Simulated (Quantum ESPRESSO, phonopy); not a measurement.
# AlAs (F-43m): phonons against volume, part 9 of 9

Aim: how the vibrations of AlAs shift with volume, and the expansion that follows.

What experiment has found for this phase:
- heat capacity C_P per formula unit 45.8 J/mol/K and bulk modulus 77 GPa near room temperature (given in “High-Throughput Prediction of Finite-Temperature Properties using the Quasi-Harmonic Approximation”, 2016, arXiv:1603.06924)

Quantum ESPRESSO 7.5; DFT LDA, scalar-relativistic, plane waves, GBRV ultrasoft pseudopotentials.

So far. Step 28 (Phonons, V/V0 1.05): No mode is imaginary beyond numerical noise along the path. The highest zone-centre mode (no LO–TO term) moved by -5.6 % for a volume change of +5.0 %. Step 28 (Phonons, V/V0 1.05): The time given is that of the 2 pw.x runs on displaced cells behind this step.

**29. Mode Grüneisen parameters (continued)**

Volume series, by row:

| V/V0 | V (Å³/atom) | pressure (GPa) | E - E0 (meV/atom) | gap (eV) | zero-point energy (meV/atom) | lowest on the path (cm⁻¹) | highest at Gamma without the LO-TO term (cm⁻¹) |
| --- | --- | --- | --- | --- | --- | --- | --- |
| 0.97 | 21.71 | 2.461 | 5.151 | 1.256 | 45.42 | 0 | 373.2 |
| 0.985 | 22.05 | 1.183 | 1.263 | 1.283 | 44.75 | 0 | 366.7 |
| 1 | 22.38 | 0.003 | 0 | 1.31 | 44.07 | 0 | 360.3 |
| 1.015 | 22.72 | -1.089 | 1.088 | 1.335 | 43.4 | 0 | 354.1 |
| 1.03 | 23.06 | -2.097 | 4.386 | 1.359 | 42.73 | 0 | 348.1 |
| 1.05 | 23.5 | -3.321 | 11.93 | 1.389 | 41.88 | 0 | 340.3 |

The optical frequency at Gamma without the LO-TO term, mode 4 by V/V0:

| V/V0 | optical frequency at Gamma without the LO-TO term, mode 4 (cm⁻¹) |
| --- | --- |
| 0.9700 | 373 |
| 0.9850 | 367 |
| 1.0000 | 360 |
| 1.0150 | 354 |
| 1.0300 | 348 |
| 1.0500 | 340 |

Grüneisen at points, by row:

| point | branch | frequency (cm⁻¹) | mode Grüneisen parameter |
| --- | --- | --- | --- |
| Γ | 4 | 360.3 | 1.17 |
| Γ | 6 | 394.1 | 1.06 |
| X | 1 | 94.3 | -1.67 |
| X | 3 | 216.8 | 1.07 |
| X | 4 | 323.4 | 1.77 |
| X | 6 | 384 | 0.98 |
| U | 1 | 95.2 | -1.37 |
| U | 2 | 130.2 | -0.57 |
| U | 3 | 201.5 | 1.17 |
| U | 4 | 327.2 | 1.59 |
| U | 5 | 331.5 | 1.64 |
| U | 6 | 366.1 | 1.16 |
| K | 1 | 95.2 | -1.37 |
| K | 2 | 130.2 | -0.57 |
| K | 3 | 201.5 | 1.17 |
| K | 4 | 327.2 | 1.59 |
| K | 5 | 331.5 | 1.64 |
| K | 6 | 366.1 | 1.16 |
| L | 1 | 72.6 | -1.46 |
| L | 3 | 211.3 | 0.87 |
| L | 4 | 345.5 | 1.42 |
| L | 6 | 363.9 | 1.18 |
| W | 1 | 116.2 | -0.77 |
| W | 2 | 122.2 | -0.61 |
| W | 3 | 197.1 | 1.21 |
| W | 4 | 325 | 1.74 |
| W | 5 | 346.2 | 1.1 |
| W | 6 | 350 | 1.54 |

**30. Free-energy fit**

This step gave:

- volume expansion coefficient at 300 K: 11.49 1e-6/K
- isothermal bulk modulus at 300 K: 72.44 GPa
- C_P at 300 K: 22.05 J/mol-atom/K
- Grüneisen parameter at 300 K: 0.513

Table of energy (each curve on its own zero) by volume; values in meV/atom:

| volume (Å³/atom) | static | F at 0 K | F at 300 K | F at 900 K |
| --- | --- | --- | --- | --- |
| 21.713 | 5.15 | 6.86 | 7.23 | 10.1 |
| 22.049 | 1.26 | 2.31 | 2.63 | 4.64 |
| 22.385 | 0 | 0.36 | 0.54 | 1.39 |
| 22.721 | 1.09 | 0.77 | 0.75 | 0.32 |
| 23.056 | 4.39 | 3.41 | 3.17 | 1.43 |
| 23.504 | 11.9 | 10.1 | 9.49 | 5.9 |

Phonopy-qha, vinet fit of F(V) at each temperature; no electronic free energy. Qha vinet, by row:

| T (K) | fitted volume (Å³/atom) | alpha_V (1e-6/K) | B_T (GPa) | C_P (J/mol-atom/K) | Grueneisen |
| --- | --- | --- | --- | --- | --- |
| 100 | 22.49 | -0.15 | 74.22 | 11.65 | -0.01318 |
| 150 | 22.49 | 4.46 | 73.83 | 16.27 | 0.2736 |
| 200 | 22.5 | 7.84 | 73.38 | 19.18 | 0.4067 |
| 250 | 22.51 | 10.03 | 72.91 | 20.95 | 0.4743 |
| 300 | 22.52 | 11.49 | 72.44 | 22.05 | 0.513 |
| 350 | 22.53 | 12.5 | 71.97 | 22.78 | 0.5375 |
| 400 | 22.55 | 13.25 | 71.51 | 23.28 | 0.5544 |
| 450 | 22.56 | 13.82 | 71.07 | 23.64 | 0.5668 |
| 500 | 22.58 | 14.29 | 70.63 | 23.91 | 0.5764 |
| 550 | 22.59 | 14.68 | 70.21 | 24.12 | 0.5842 |
| 600 | 22.61 | 15 | 69.8 | 24.28 | 0.5906 |
| 650 | 22.63 | 15.29 | 69.4 | 24.41 | 0.5961 |
| 700 | 22.65 | 15.55 | 69.02 | 24.52 | 0.6012 |
| 750 | 22.66 | 15.79 | 68.65 | 24.61 | 0.6056 |
| 800 | 22.68 | 16 | 68.3 | 24.69 | 0.6096 |
| 850 | 22.7 | 16.2 | 67.97 | 24.75 | 0.6132 |

Volume expansion coefficient, phonopy-qha, Vinet against temperature:

temperature (K), volume expansion coefficient, phonopy-qha, Vinet (1e-6/K) and a bar from the least value:
```
       75       -2.1 
      100       -0.1 ###
      125        2.2 #######
      150        4.5 ###########
      175        6.3 ##############
      225        9.1 ##################
      250       10.0 ####################
      275       10.8 #####################
      300       11.5 ######################
      325       12.0 #######################
      350       12.5 ########################
      375       12.9 ########################
      400       13.2 #########################
      425       13.6 ##########################
      450       13.8 ##########################
      500       14.3 ###########################
      525       14.5 ###########################
      550       14.7 ###########################
      575       14.8 ############################
      600       15.0 ############################
      625       15.2 ############################
      650       15.3 ############################
      675       15.4 #############################
      700       15.6 #############################
      725       15.7 #############################
      775       15.9 #############################
      800       16.0 ##############################
      825       16.1 ##############################
      850       16.2 ##############################
      875       16.3 ##############################
```

The fit gives a volume expansion of 11.5 × 10⁻⁶/K at 300 K.

**31. Results**

| Quantity | Value |
| --- | --- |
| volume expansion coefficient at 300 K | 11.49 1e-6/K |
| isothermal bulk modulus at 300 K | 72.44 GPa |
| C_P at 300 K | 22.05 J/mol-atom/K |
| Grüneisen parameter at 300 K | 0.513 |
| mean mode Grüneisen parameter at 300 K | 0.491 |

Near room temperature AlAs expands by 11.5 × 10⁻⁶/K in volume by LDA, with C_P = 22.1 J/(mol K) per mole of atoms and B_T = 72.4 GPa. C_P at room temperature is 88 % of the classical 3R an atom, so the stiffest modes are still partly frozen out. A measured bulk modulus near room temperature is 77 GPa (arXiv:1603.06924); the calculated 72.4 GPa differs by -6 %. The table does not say whether its value is isothermal or adiabatic. A measured heat capacity per formula unit near room temperature is 45.8 J/mol/K (arXiv:1603.06924); the calculated 44.1 J/mol/K differs by -4 %. The heat-capacity-weighted Grüneisen parameter goes from -0.594 at 50 K to 0.565 at 800 K; 33 % of the modes stiffen on expansion. Weighting γ by the density of states and each mode's heat capacity at 300 K, the lowest third of the frequency range (cuts at 130 and 270 cm⁻¹) pulls the cell inward, while the rest pushes it outward. Among the labelled points γ is largest for branch 4 at X (323 cm⁻¹, 1.8) and most negative for branch 1 at X (94.3 cm⁻¹, -1.7). The supercell is 9.9 Å across at its narrowest and was not tested against a larger one: only its own wavevectors are exact, and acoustic branches between them, with the entropy at low temperature, can be off.

Wall times in the study that this comes from, which may hold more runs than are used here (LDA, AlAs, cutoff 30 Ry), on shared hosts:

| program | run | atoms | k-mesh | supercell | hardware | runs | wall time |
| --- | --- | --- | --- | --- | --- | --- | --- |
| Quantum ESPRESSO's pw.x | SCF | 2 | 6×6×6 | – | 8 MPI ranks of Arm Neoverse V1 | 1 | 1.4 s |
| Quantum ESPRESSO's pw.x | cell relaxation | 2 | 8×8×8 | – | 8 MPI ranks of Arm Neoverse V1 | 1 | 4.6 s |
| Quantum ESPRESSO's pw.x | SCF | 2 | 8×8×8 | – | 8 MPI ranks of Arm Neoverse V1 | 6 | 1.4 to 1.7 s each |
| Quantum ESPRESSO's ph.x | phonons by linear response | 2 | 8×8×8 | – | 8 MPI ranks of Arm Neoverse V1 | 6 | 11 to 15 s each |
| Quantum ESPRESSO's pw.x | SCF | 54 in the unit cell | 2×2×2 | 3×3×3 | 4 MPI ranks of Arm Neoverse V1 | 7 | 9 to 13 min each |

Each time is that of one step. Some steps read the files of earlier runs, which need not all be listed here.

[Logs are printed without paths, hosts, clocks, repeated set-up lines and the standing remarks that a program may print on its own settings, such as how far it seeks lower states.]

[Hosts, paths, dates, database ids (printed as entryN), source tags and the programs' standing remarks are cut or masked in the printed files.]

[A step with changed settings may run another functional than the one named; its input shows which.]

[Of the runs on displaced cells, only some may be shown.]
